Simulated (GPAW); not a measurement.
# Quasiparticle gap of RbCl (Fm-3m) in GPAW

Aim: the G0W0 gap of RbCl (Fm-3m) on PBE, step by step.

Calculated with GPAW 26.7.0; PBE and many-body steps on it, plane waves.

Report form: the programs' logs are mostly left out.

The database entry behind the starting cell differs from later determinations by our own check (about 0.5 % short), so it need not match the best structure at ambient conditions.

## Step 1: Set-up

Symmetry: Fm-3m, No. 225, cubic system. The conventional cell has a = 6.548 Å, b = 6.548 Å, c = 6.548 Å, α = 90.00°, β = 90.00°, γ = 90.00°. Rb has 6 Cl at 3.27 Å nearest. Nearest to Cl lie 6 Rb at 3.27 Å. Farther neighbours and most contacts between anions are not listed.

The cell and positions come from the Crystallography Open Database and are kept as given unless a step says otherwise.

## Step 2: Ground state

This step: GPAW 26.7.0; DFT, PBE, plane waves, PAW.

The ground-state density comes first.

run.py reads:

```python
import json
import numpy as np
from gpaw.mpi import world
from ase import Atoms
from gpaw import GPAW, PW, FermiDirac

atoms = Atoms(['Rb', 'Cl'],
    cell=[[0.0000000000, 3.2740000000, 3.2740000000],
      [3.2740000000, 0.0000000000, 3.2740000000],
      [3.2740000000, 3.2740000000, 0.0000000000]],
    scaled_positions=[[0.0000000000, 0.0000000000, 0.0000000000],
      [0.5000000000, 0.5000000000, 0.5000000000]],
    pbc=(True, True, True))
calc = GPAW(mode=PW(450),
    xc='PBE',
    kpts={'size': (6, 6, 6), 'gamma': True},
    occupations=FermiDirac(0.001),
    nbands=-7,
    convergence={'density': 1e-6, 'bands': -3},
    maxiter=100,
    txt='gs.txt')
atoms.calc = calc
res = {'energy': atoms.get_potential_energy()}
kpts = calc.get_ibz_k_points()
res['kpts'] = kpts
res['eigenvalues'] = [calc.get_eigenvalues(kpt=k) for k in range(len(kpts))]
res['n_electrons'] = calc.get_number_of_electrons()
calc.write('gs.gpw')

if world.rank == 0:
    with open('result.json', 'w') as f:
        json.dump(res, f, default=lambda x: x.tolist())
```

On the command line:

```
$ mpirun -n 4 gpaw python run.py
```

Elapsed: 6.2 s, on 4 MPI ranks of Arm Neoverse V1, shared host; peak memory 0.62 GiB; 25 s of CPU time.

Numbers from this step:

* total energy: -6.592 eV
* gap: 5.051 eV
* k of the valence top: 0, 0, 0
* k of the conduction bottom: 0, 0, 0
* least direct gap: 5.051 eV

The gap is direct, at Γ.

## Step 3: Empty states on the mesh, 4×4×4 mesh, 169 bands

The sums over transitions need many empty states on a uniform mesh; this step solves for them.

run.py reads:

```python
import json
import numpy as np
from gpaw.mpi import world
from gpaw import GPAW

calc = GPAW('gs.gpw').fixed_density(kpts={'size': (4, 4, 4), 'gamma': True},
    parallel={'domain': 1, 'band': 1},
    txt='nscf.txt')
calc.diagonalize_full_hamiltonian(nbands=169)
calc.write('full.gpw', mode='all')
res = {}
kpts = calc.get_ibz_k_points()
res['kpts'] = kpts
res['eigenvalues'] = [calc.get_eigenvalues(kpt=k) for k in range(len(kpts))]
res['n_electrons'] = calc.get_number_of_electrons()

if world.rank == 0:
    with open('result.json', 'w') as f:
        json.dump(res, f, default=lambda x: x.tolist())
```

On the command line:

```
$ mpirun -n 4 gpaw python run.py
```

The job ended after 13 s (4 MPI ranks; peak memory 1.3 GiB; 50 s of CPU time).

This step gave:

| Quantity | Value |
| --- | --- |
| gap | 5.051 eV |
| k of the valence top | 0, 0, 0 |
| k of the conduction bottom | 0, 0, 0 |
| least direct gap | 5.051 eV |
| k points computed | 8 |
| lowest point of the top converged band, above the valence top | 95.3165 eV |

On this mesh the gap is 5.051 eV.

## Step 4: Screening and self-energy, 4×4×4 mesh, 159 bands, screening to 100 eV

Now the one-shot GW correction: screening in the RPA, then the self-energy of the levels asked for.

This step: G0W0 on PBE, plane waves, PAW.

run.py reads:

```python
import json
import numpy as np
from gpaw.mpi import world
from gpaw.response.g0w0 import G0W0

gw = G0W0('full.gpw',
    filename='gw',
    kpts=[0],
    bands=(6, 10),
    ecut=100,
    nbands=159,
    integrate_gamma='WS',
    ppa=True)
gw.calculate()
res = {mode: {k: v for k, v in r.items() if k != 'sigma_eskwn'}
       for mode, r in gw.all_results.items()}

if world.rank == 0:
    with open('result.json', 'w') as f:
        json.dump(res, f, default=lambda x: x.tolist())
```

On the command line:

```
$ mpirun -n 4 gpaw python run.py
```

The job ended after 34 s (4 MPI ranks; peak memory 1.2 GiB; 2.3 min of CPU time).

Numbers from this step:

* G0W0 gap on the points computed: 7.591 eV
* least direct G0W0 gap on the computed points: 7.591 eV
* Z at the valence top: 0.7936
* Z at the conduction bottom: 0.8812
* starting gap on the mesh: 5.051 eV
* k of the valence top: 0, 0, 0
* k of the conduction bottom: 0, 0, 0

The gap on the mesh goes from 5.05 eV to 7.59 eV, a correction of +2.54 eV.

Limits: finite bands, cutoff and mesh; no spin-orbit coupling. v1 is the top filled band, c1 the lowest empty one. The levels before and after the correction (eV, zero at the valence-band top of each column):

|  | conduction bottom | valence top |
| --- | --- | --- |
| Kohn-Sham | 5.05 | 0.00 |
| G0W0 | 7.59 | 0.00 |

|  | level | energy (eV) |
| --- | --- | --- |
| Kohn-Sham | Γ v2-v1 | 0.000 |
| Kohn-Sham | Γ c1 | 5.051 |
| Kohn-Sham | Γ c2 | 7.995 |
| G0W0 | Γ v2-v1 | 0.000 |
| G0W0 | Γ c1 | 7.591 |
| G0W0 | Γ c2 | 11.132 |

## Step 5: Where the time went

Times are wall times on 4 MPI ranks of Arm Neoverse V1, shared host, good to a factor of about two.

| step | time | share | memory (GiB) |
| --- | --- | --- | --- |
| ground state | 6.2 s | 12 % | 0.62 |
| empty states on the mesh | 13 s | 24 % | 1.3 |
| screening and self-energy | 34 s | 64 % | 1.2 |

## Step 6: Summary of results

```
PBE gap              : 5.05 eV, direct
G0W0 gap on the mesh : 7.59 eV
GW settings          : 4×4×4 mesh, 159 bands, screening to 100 eV, Godby-Needs plasmon pole
known limits         : not at the basis limit; no spin-orbit coupling
```

**Reading.** G0W0 moves the gap on the mesh from 5.05 eV to 7.59 eV (+2.54 eV), with Z of 0.79 and 0.88 at the edges. Only 1 of the mesh's irreducible points was corrected, so a valley elsewhere could overtake. The dearest step here is «screening and self-energy». Bands and cutoff are finite, so the gap is not at the basis limit. The miss can reach some tenths of an eV and take either sign; the mesh is an error of its own. These stock PAW sets were not made for GW. In the G0W0 run levels were corrected at 1 k point alone, so a gap called «on the mesh» is the least over those, and an edge elsewhere would be missed. The many-body steps are scalar-relativistic: spin-orbit coupling is not in them.

[Paths, hosts, dates, memory and timing lines, banners, echoed tables and standing remarks are left out of the program output.]

[Logs are printed without paths, hosts, clocks, repeated set-up lines and the standing remarks that a program may print on its own settings, such as how far it seeks lower states.]

[Runs of the session that timed out or met a known fault of the program may be left out.]

[Hosts, paths, dates, database ids (printed as entryN), source tags and the programs' standing remarks are cut or masked in the printed files.]
